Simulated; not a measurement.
# Charge state 0 of Br_F in MgF2 (P4_2/mnm)

One charge state (0) of a substitutional impurity in MgF2 (P4_2/mnm), run in a cell of 72 host atoms with 1 F taken out and 1 Br put in.

Main program and level: unnamed code; plane-wave PAW DFT, PBEsol; relaxation and single points of a defect supercell.

### 1. The starting structure

The cell holds 72 atoms: 24 Mg, 47 F and 1 Br. Cell: a = 9.279 Å, b = 9.279 Å, c = 9.191 Å, α = 90.0°, β = 90.0°, γ = 90.0°. It derives from MgF2 (space group P4_2/mnm). Nearest the centre at fractional (0.402, 0.598, 0.500): Br28 at 0.00 Å, Mg25 at 1.99 Å, Mg62 at 2.00 Å, Mg68 at 2.00 Å, F48 at 2.58 Å, F29 at 2.82 Å, F15 at 2.82 Å, F35 at 2.82 Å.

Known beforehand: the electronic dielectric constant, (2.03, 2.03, 2.06), and the static one, (5.73, 5.73, 4.84), from a response run on this crystal (DFPT, PBEsol) at that run's own cell.

The cell's shortest repeat is 9.2 Å.

### 2. Relaxation, PBEsol

Each atom starts 0.05 Å or so off its site in a random direction: a symmetric start keeps its symmetry, and would miss off-centre moves and Jahn–Teller distortions. Forces are taken at one point at (¼, ¼, ¼).

Contents of q0.relax/input.yaml:

```yaml
crystal:
  lattice:
    - [9.27873723, 0.0, 0.0]
    - [0.0, 9.27873723, 0.0]
    - [0.0, 0.0, 9.19092355]
  atoms:
    - { symbol: Mg, position: [0.25, 0.25, 0.16666667] }
    - { symbol: Mg, position: [0.0, 0.0, 0.0] }
    - { symbol: F, position: [0.34826869, 0.34826869, 0.0] }
    - { symbol: F, position: [0.40173131, 0.09826869, 0.16666667] }
    - { symbol: F, position: [0.15173131, 0.15173131, 0.0] }
    - { symbol: F, position: [0.09826869, 0.40173131, 0.16666667] }
    - { symbol: Mg, position: [0.25, 0.25, 0.5] }
    - { symbol: Mg, position: [0.0, 0.0, 0.33333333] }
    - { symbol: F, position: [0.34826869, 0.34826869, 0.33333333] }
    - { symbol: F, position: [0.40173131, 0.09826869, 0.5] }
    - { symbol: F, position: [0.15173131, 0.15173131, 0.33333333] }
    - { symbol: F, position: [0.09826869, 0.40173131, 0.5] }
    - { symbol: Mg, position: [0.25, 0.25, 0.83333333] }
    - { symbol: Mg, position: [0.0, 0.0, 0.66666667] }
    - { symbol: F, position: [0.34826869, 0.34826869, 0.66666667] }
    - { symbol: F, position: [0.40173131, 0.09826869, 0.83333333] }
    - { symbol: F, position: [0.15173131, 0.15173131, 0.66666667] }
    - { symbol: F, position: [0.09826869, 0.40173131, 0.83333333] }
    - { symbol: Mg, position: [0.25, 0.75, 0.16666667] }
    - { symbol: Mg, position: [0.0, 0.5, 0.0] }
    - { symbol: F, position: [0.34826869, 0.84826869, 0.0] }
    - { symbol: F, position: [0.40173131, 0.59826869, 0.16666667] }
    - { symbol: F, position: [0.15173131, 0.65173131, 0.0] }
    - { symbol: F, position: [0.09826869, 0.90173131, 0.16666667] }
    - { symbol: Mg, position: [0.25, 0.75, 0.5] }
    - { symbol: Mg, position: [0.0, 0.5, 0.33333333] }
    - { symbol: F, position: [0.34826869, 0.84826869, 0.33333333] }
    - { symbol: Br, position: [0.40173131, 0.59826869, 0.5] }
    - { symbol: F, position: [0.15173131, 0.65173131, 0.33333333] }
    - { symbol: F, position: [0.09826869, 0.90173131, 0.5] }
    - { symbol: Mg, position: [0.25, 0.75, 0.83333333] }
    - { symbol: Mg, position: [0.0, 0.5, 0.66666667] }
    - { symbol: F, position: [0.34826869, 0.84826869, 0.66666667] }
    - { symbol: F, position: [0.40173131, 0.59826869, 0.83333333] }
    - { symbol: F, position: [0.15173131, 0.65173131, 0.66666667] }
    - { symbol: F, position: [0.09826869, 0.90173131, 0.83333333] }
    - { symbol: Mg, position: [0.75, 0.25, 0.16666667] }
    - { symbol: Mg, position: [0.5, 0.0, 0.0] }
    - { symbol: F, position: [0.84826869, 0.34826869, 0.0] }
    - { symbol: F, position: [0.90173131, 0.09826869, 0.16666667] }
    - { symbol: F, position: [0.65173131, 0.15173131, 0.0] }
    - { symbol: F, position: [0.59826869, 0.40173131, 0.16666667] }
    - { symbol: Mg, position: [0.75, 0.25, 0.5] }
    - { symbol: Mg, position: [0.5, 0.0, 0.33333333] }
    - { symbol: F, position: [0.84826869, 0.34826869, 0.33333333] }
    - { symbol: F, position: [0.90173131, 0.09826869, 0.5] }
    - { symbol: F, position: [0.65173131, 0.15173131, 0.33333333] }
    - { symbol: F, position: [0.59826869, 0.40173131, 0.5] }
    - { symbol: Mg, position: [0.75, 0.25, 0.83333333] }
    - { symbol: Mg, position: [0.5, 0.0, 0.66666667] }
    - { symbol: F, position: [0.84826869, 0.34826869, 0.66666667] }
    - { symbol: F, position: [0.90173131, 0.09826869, 0.83333333] }
    - { symbol: F, position: [0.65173131, 0.15173131, 0.66666667] }
    - { symbol: F, position: [0.59826869, 0.40173131, 0.83333333] }
    - { symbol: Mg, position: [0.75, 0.75, 0.16666667] }
    - { symbol: Mg, position: [0.5, 0.5, 0.0] }
    - { symbol: F, position: [0.84826869, 0.84826869, 0.0] }
    - { symbol: F, position: [0.90173131, 0.59826869, 0.16666667] }
    - { symbol: F, position: [0.65173131, 0.65173131, 0.0] }
    - { symbol: F, position: [0.59826869, 0.90173131, 0.16666667] }
    - { symbol: Mg, position: [0.75, 0.75, 0.5] }
    - { symbol: Mg, position: [0.5, 0.5, 0.33333333] }
    - { symbol: F, position: [0.84826869, 0.84826869, 0.33333333] }
    - { symbol: F, position: [0.90173131, 0.59826869, 0.5] }
    - { symbol: F, position: [0.65173131, 0.65173131, 0.33333333] }
    - { symbol: F, position: [0.59826869, 0.90173131, 0.5] }
    - { symbol: Mg, position: [0.75, 0.75, 0.83333333] }
    - { symbol: Mg, position: [0.5, 0.5, 0.66666667] }
    - { symbol: F, position: [0.84826869, 0.84826869, 0.66666667] }
    - { symbol: F, position: [0.90173131, 0.59826869, 0.83333333] }
    - { symbol: F, position: [0.65173131, 0.65173131, 0.66666667] }
    - { symbol: F, position: [0.59826869, 0.90173131, 0.83333333] }
  host:
    repeats: [2, 2, 3]
    atoms:
      - { symbol: Mg, position: [0.5, 0.5, 0.5] }
      - { symbol: Mg, position: [0.0, 0.0, 0.0] }
      - { symbol: F, position: [0.69653738, 0.69653738, 0.0] }
      - { symbol: F, position: [0.80346262, 0.19653738, 0.5] }
      - { symbol: F, position: [0.30346262, 0.30346262, 0.0] }
      - { symbol: F, position: [0.19653738, 0.80346262, 0.5] }
basis:
  ecutwfc: 420
  xc_grid: 2
hamiltonian:
  xc: pbesol
  pseudopotentials: { kind: paw, paw: { folder: soft_1 }, xc_functional: pbe }
kpoints:
  mp_grid: { grid: [1, 1, 1], shift: [0.25, 0.25, 0.25] }
scf:
  occupations: { method: fixed }
  max_iter: 100
output:
  forces: true
  charged_corrections:
    epsilon: [2.03, 2.03, 2.06]
    static_epsilon: [5.73, 5.73, 4.84]
    defect_position: [0.401731, 0.598269, 0.5]
relax:
  f_tol: 0.02
  max_steps: 80
  random_displacement: { amplitude: 0.05, seed: 8175 }
checkpoint:
  write: "../q0.relax.run"
  compress: false
  write_wavefunctions: true
  write_every: 100000
```

The run is started by

```
dft run input.yaml --threads 4 --pin off --max-ram 7536MiB --backend cpu --events-out ev --progress --plain --runs-dir out
```

Numbers of over 12 decimals in the logs are rounded to 6 here.

Output:

```text
[... repeated set-up lines and file paths are left out, and long positions are rounded to six places ...]
Engine: dft, aarch64-unknown-linux-gnu
Pseudopotentials: kind: paw
Pseudopotential: Mg, paw, valence charge 10, recommended cutoff 420 eV (normal), soft_1/Mg.paw
Pseudopotential: F, paw, valence charge 7, recommended cutoff 420 eV (normal), soft_1/F.paw
Pseudopotential: Br, paw, valence charge 7, recommended cutoff 420 eV (normal), soft_1/Br.paw
Functional definition: PBEsol
  exchange = pbesol_x
  correlation = pbesol_c
Crystal: 72 atoms, lattice volume = 791.292 Å³
Basis set: ecut = 420 eV, 15483 PW (Γ), exchange–correlation on 128×128×128 points (8 copies of the dense FFT grid, shifted against one another)
Bands: 360, of which v1, the nominal top of the filled ones, is band 288 counted from 1 (287 counted from 0)
Symmetry: 1 space group operations
k-points: 1
Non-local potential: Mg, projectors of the file, l = 0: 3, l = 1: 2, l = 2: 1
Non-local potential: F, projectors of the file, l = 0: 2, l = 1: 2, l = 2: 1
Non-local potential: Br, projectors of the file, l = 0: 2, l = 1: 2, l = 2: 2
PAW form: soft (Blöchl's): semilocal exchange-correlation on the pseudo side does not see the compensation charge
PAW frozen core: Mg, regenerated for the run's functional, and the local potential with it (the file was generated under x = pbe(κ = 0.804, μ = 0.219515), c = pbe(β = 0.066725))
PAW frozen core: F, regenerated for the run's functional, and the local potential with it (the file was generated under x = pbe(κ = 0.804, μ = 0.219515), c = pbe(β = 0.066725))
PAW frozen core: Br, regenerated for the run's functional, and the local potential with it (the file was generated under x = pbe(κ = 0.804, μ = 0.219515), c = pbe(β = 0.066725))
PAW one-centre angular grid: Mg, 110 points (default); XC on 64 Gauss nodes
PAW one-centre angular grid: F, 110 points (default); XC on 64 Gauss nodes
PAW one-centre angular grid: Br, 110 points (default); XC on 64 Gauss nodes
Initial density: superposition of atomic densities (chi_scale 0.1, normalization cell, long waves kept (reshape's long-wave potential 0.42 eV rms))
Initial wavefunctions: pseudopotential atomic-orbital guess
Functional: x = pbesol(κ = 0.804, μ = 0.123457), c = pbesol(β = 0.046)
SCF iter   1: F=—  HF=-86388.308148 eV  |F-HF|=—  |Δ(HF+E_count)|=         —  Δρ=1.18e-1  dr2=7.83e1  ethr=3.10e-3  ⟨swp⟩=5.0  Hψ=1072  notcnv=0  defer=68
preconditioner: auto → Resta (q_TF=auto, 2.588 Å⁻¹)  ε∞=3.0  [insulator: Δε(μ)=5.967 eV  Ē_g=18.198 eV  n_scr=250 (ndim 8)  ℏωp=25.9 eV  f_vac=0.003  ε∞_Penn≈3.0]
SCF iter   2: F=—  HF=-86364.581976 eV  |F-HF|=—  |Δ(HF+E_count)|=    2.37e1  Δρ=4.83e-2  dr2=1.69e1  ethr=3.10e-3  ⟨swp⟩=3.0  Hψ=680  notcnv=0  defer=68
SCF iter   3: F=—  HF=-86361.098766 eV  |F-HF|=—  |Δ(HF+E_count)|=    3.48e0  Δρ=1.89e-2  dr2=3.23e0  ethr=2.93e-3  ⟨swp⟩=3.0  Hψ=652  notcnv=0  defer=68
SCF iter   4: F=—  HF=-86360.289521 eV  |F-HF|=—  |Δ(HF+E_count)|=   8.09e-1  Δρ=4.23e-3  dr2=1.74e-1  ethr=5.62e-4  ⟨swp⟩=3.0  Hψ=674  notcnv=0  defer=68
SCF iter   5: F=—  HF=-86360.293705 eV  |F-HF|=—  |Δ(HF+E_count)|=   4.18e-3  Δρ=1.46e-3  dr2=1.23e-2  ethr=3.02e-5  ⟨swp⟩=3.0  Hψ=674  notcnv=0  defer=70
SCF iter   6: F=—  HF=-86360.304406 eV  |F-HF|=—  |Δ(HF+E_count)|=   1.07e-2  Δρ=1.02e-3  dr2=4.49e-3  ethr=2.14e-6  ⟨swp⟩=2.0  Hψ=486  notcnv=0  defer=70
SCF iter   7: F=—  HF=-86360.305221 eV  |F-HF|=—  |Δ(HF+E_count)|=   8.14e-4  Δρ=1.54e-4  dr2=1.30e-4  ethr=7.79e-7  ⟨swp⟩=2.0  Hψ=486  notcnv=0  defer=70
SCF iter   8: F=—  HF=-86360.305454 eV  |F-HF|=—  |Δ(HF+E_count)|=   2.33e-4  Δρ=3.18e-5  dr2=5.55e-6  ethr=2.25e-8  ⟨swp⟩=2.0  Hψ=484  notcnv=0  defer=70
SCF iter   9: F=-86360.305458 eV  HF=-86360.305460 eV  |F-HF|=1.49e-6  |Δ(HF+E_count)|=   6.11e-6  Δρ=2.33e-5  dr2=2.34e-6  ethr=9.64e-10  ⟨swp⟩=3.0  Hψ=940  notcnv=0
SCF 1 converged in 9 iterations: F = -86360.305458 eV  dr2 = 2.34e-6
  greatest PAW one-centre occupation: 1.000 electrons in one spin orbital (limit 2), on the Mg atom at site 61 (counted from 0), in its partial waves of l = 1
relax step   1: F+E_penalty+E_count = -86360.30545824 eV  Δ(F+E_penalty+E_count) = +0.000e0 eV  max|allowed force component| = 5.565e0 eV/Å  Δτ_max = 0.0000 Å  (9 SCF iters, dr2 threshold 1.00e-5 eV, accepted)
[... the SCF cycles and remarks between the steps are left out from here to the last step ...]
relax step   2: F+E_penalty+E_count = -86363.09105410 eV  Δ(F+E_penalty+E_count) = -2.786e0 eV  max|allowed force component| = 1.993e0 eV/Å  Δτ_max = 0.1918 Å  (6 SCF iters, dr2 threshold 1.00e-4 eV, accepted)
relax step   3: F+E_penalty+E_count = -86364.31507342 eV  Δ(F+E_penalty+E_count) = -1.224e0 eV  max|allowed force component| = 3.320e-1 eV/Å  Δτ_max = 0.2000 Å  (6 SCF iters, dr2 threshold 1.00e-4 eV, accepted)
relax step   4: F+E_penalty+E_count = -86364.38300849 eV  Δ(F+E_penalty+E_count) = -6.794e-2 eV  max|allowed force component| = 1.552e-1 eV/Å  Δτ_max = 0.2000 Å  (6 SCF iters, dr2 threshold 6.89e-6 eV, accepted)
relax step   5: F+E_penalty+E_count = -86364.39072522 eV  Δ(F+E_penalty+E_count) = -7.717e-3 eV  max|allowed force component| = 3.055e-2 eV/Å  Δτ_max = 0.0241 Å  (5 SCF iters, dr2 threshold 1.50e-6 eV, accepted)
SCF iter   1: F=—  HF=-86364.389770 eV  |F-HF|=—  |Δ(HF+E_count)|=         —  Δρ=4.30e-4  dr2=7.81e-4  ethr=1.77e-6  ⟨swp⟩=5.0  Hψ=685  notcnv=0  defer=70
SCF iter   2: F=—  HF=-86364.389645 eV  |F-HF|=—  |Δ(HF+E_count)|=   1.24e-4  Δρ=2.22e-4  dr2=1.99e-4  ethr=1.36e-7  ⟨swp⟩=2.0  Hψ=641  notcnv=0  defer=70
SCF iter   3: F=—  HF=-86364.389600 eV  |F-HF|=—  |Δ(HF+E_count)|=   4.49e-5  Δρ=3.58e-5  dr2=5.67e-6  ethr=3.46e-8  ⟨swp⟩=2.0  Hψ=576  notcnv=0  defer=68
SCF iter   4: F=—  HF=-86364.391146 eV  |F-HF|=—  |Δ(HF+E_count)|=   1.55e-3  Δρ=1.42e-5  dr2=8.32e-7  ethr=9.84e-10  ⟨swp⟩=2.0  Hψ=551  notcnv=0  defer=68
SCF iter   5: F=-86364.391147 eV  HF=-86364.391147 eV  |F-HF|=1.03e-8  |Δ(HF+E_count)|=   5.58e-8  Δρ=3.71e-6  dr2=7.57e-8  ethr=1.74e-11  ⟨swp⟩=3.0  Hψ=1199  notcnv=0
SCF 6 converged in 5 iterations: F = -86364.391147 eV  dr2 = 7.57e-8
relax step   6: F+E_penalty+E_count = -86364.39114656 eV  Δ(F+E_penalty+E_count) = -4.213e-4 eV  max|allowed force component| = 4.128e-3 eV/Å  Δτ_max = 0.0149 Å  (5 SCF iters, accepted)
NSCF: frozen V_eff on 1 k-points
the band table was solved once a step of the walk had ended and its energy, with any forces and stress, was formed, with the checks that follow a solve (1503 applications of the Hamiltonian). They found nothing against the state; [...]
SCF converged after 5 iterations
Free energy (F): -86364.391147 eV
Harris-Foulkes:  -86364.391147 eV  (|F-HF|=1.03e-8)
Internal energy: -86364.391147 eV  (E = F + TS)
E sigma→0 (E₀):  -86364.391147 eV
Fermi energy:    4.179050 eV
--- Per-component energies (eV) ---
  E_band       = -9742.961887
  E_kinetic    = 11196.976983
  E_local      = -66093.158370  (includes V_loc(G=0)·N_el)
  E_nonlocal   = 8854.422611
  E_hartree    = 23161.376591
  E_xc         = -4432.861001
  E_vxc        = -5583.253703  (∫ρ·V_xc dr)
  E_paw        = -18544.131821  (= ΣΔE_a)
  E_vpaw       = -4440.738683  (= ΣTr[D̂ρ^β])
  E_aug_tail   = 0.029408  (compensation charges beyond the density's cutoff)
  E_ewald      = -40510.545319
  E_core_change = 3.499772  (= ΣΔE_core)
  E_smearing   = -0.000000  (= −TS)
  E_closure    = -0.000000  (closes the sum)
  Σ components = -86364.391147   (vs F -86364.391147, Δ=0.00e0)
--- Forces (eV/Å), atoms counted from 1 ---
  atom   1  Mg     0.00147924    -0.00021177     0.00029292
  atom   2  Mg     0.00129858    -0.00049449     0.00010888
  [... 12 atoms left out ...]
  atom  15  F     -0.00002438     0.00013726    -0.00009358
  [... 9 atoms left out ...]
  atom  25  Mg    -0.00073017     0.00112204     0.00006393
  [... 2 atoms left out ...]
  atom  28  Br    -0.00412834    -0.00024212     0.00066863
  atom  29  F      0.00035013     0.00050689    -0.00027678
  [... 3 atoms left out ...]
  atom  33  F     -0.00094904    -0.00126457     0.00009688
  [... 1 atom left out ...]
  atom  35  F      0.00036098     0.00058104     0.00015603
  [... 12 atoms left out ...]
  atom  48  F      0.00048759    -0.00183891     0.00032756
  [... 13 atoms left out ...]
  atom  62  Mg    -0.00130779     0.00014939     0.00053516
  [... 5 atoms left out ...]
  atom  68  Mg    -0.00132612     0.00018958     0.00004652
  [... 2 atoms left out ...]
  atom  71  F      0.00148768     0.00098653     0.00028476
  [... 1 atom left out ...]
  max |Σ_I F_I| component: 8.99e-5 eV/Å
--- Band table (eV) ---
  k-point 0: bands = ["-68.1497", "-68.1319", "-68.1315", "-68.0847", [... 352 left out ...] "17.9732", "18.0232", "18.0686", "18.1258"]
--- Relaxed structure (6 steps of the walk, 6 accepted, 0 SCFs on fresh bases) ---
  F+E_penalty+E_count = -86364.39114656 eV   max|allowed force component| = 4.128e-3 eV/Å
  atoms:
    - { symbol: Mg, position: [0.250311, 0.247473, 0.165787] }
    - { symbol: Mg, position: [0.001455, -0.002565, -4.112802044092334e-5] }
    [... 12 atoms left out ...]
    - { symbol: F, position: [0.355661, 0.339821, 0.670627] }
    [... 9 atoms left out ...]
    - { symbol: Mg, position: [0.213864, 0.778430, 0.499974] }
    [... 2 atoms left out ...]
    - { symbol: Br, position: [0.412647, 0.626007, 0.499934] }
    - { symbol: F, position: [0.137290, 0.663645, 0.331571] }
    [... 3 atoms left out ...]
    - { symbol: F, position: [0.327026, 0.870137, 0.669735] }
    [... 1 atom left out ...]
    - { symbol: F, position: [0.137283, 0.663645, 0.668359] }
    [... 12 atoms left out ...]
    - { symbol: F, position: [0.602662, 0.389640, 0.499954] }
    [... 13 atoms left out ...]
    - { symbol: Mg, position: [0.519737, 0.477255, 0.317812] }
    [... 5 atoms left out ...]
    - { symbol: Mg, position: [0.519711, 0.477262, 0.682091] }
    [... 2 atoms left out ...]
    - { symbol: F, position: [0.670064, 0.634478, 0.674709] }
    [... 1 atom left out ...]
```

Elapsed: 85 s, on 4 threads of Arm Neoverse V1, shared host; peak memory 1.8 GiB; 5.3 min of CPU time.

The steps of the relaxation:

```tsv
step	energy less that of the first step (eV)	largest force component (eV/Å)
1	0.0000	5.5655
2	-2.7856	1.9929
3	-4.0096	0.3320
4	-4.0776	0.1552
5	-4.0853	0.0305
6	-4.0857	0.0041
```

The atoms that moved most (Å, from the sites as typed, ahead of the random displacement, the mean shift of all atoms taken out):

```tsv
atom	dx	dy	dz	length
Mg25	-0.333	0.267	0.000	0.426
Mg62	0.186	-0.208	-0.142	0.313
Mg68	0.186	-0.208	0.142	0.313
F27	-0.195	0.206	-0.028	0.285
F33	-0.194	0.206	0.029	0.284
Br28	0.104	0.260	0.000	0.280
F30	-0.206	0.153	0.000	0.256
F65	0.173	-0.157	-0.074	0.245
```

The largest force component ends at 0.0041 eV/Å, within the tolerance of 0.02 eV/Å. The energy fell by 4.09 eV, counted from the randomly displaced start.

Neighbours of Br28 at the end:

```tsv
atom	distance (Å)
Mg25	2.324
Mg62	2.386
Mg68	2.386
F48	2.814
F27	2.863
F33	2.863
F71	2.879
F65	2.880
```

(Continued in part 2 of 2.)

[Logs are printed without paths, hosts, clocks, repeated set-up lines and the standing remarks that a program may print on its own settings, such as how far it seeks lower states.]

[Hosts, paths, dates, database ids (printed as entryN), source tags and the programs' standing remarks are cut or masked in the printed files.]

[A defect's name tells the site on which it was built; relaxed atoms can leave that site.]

[For some hosts the program warned that the k-mesh of the response run may be too coarse for force constants and the static dielectric constant; such warnings are not shown here.]
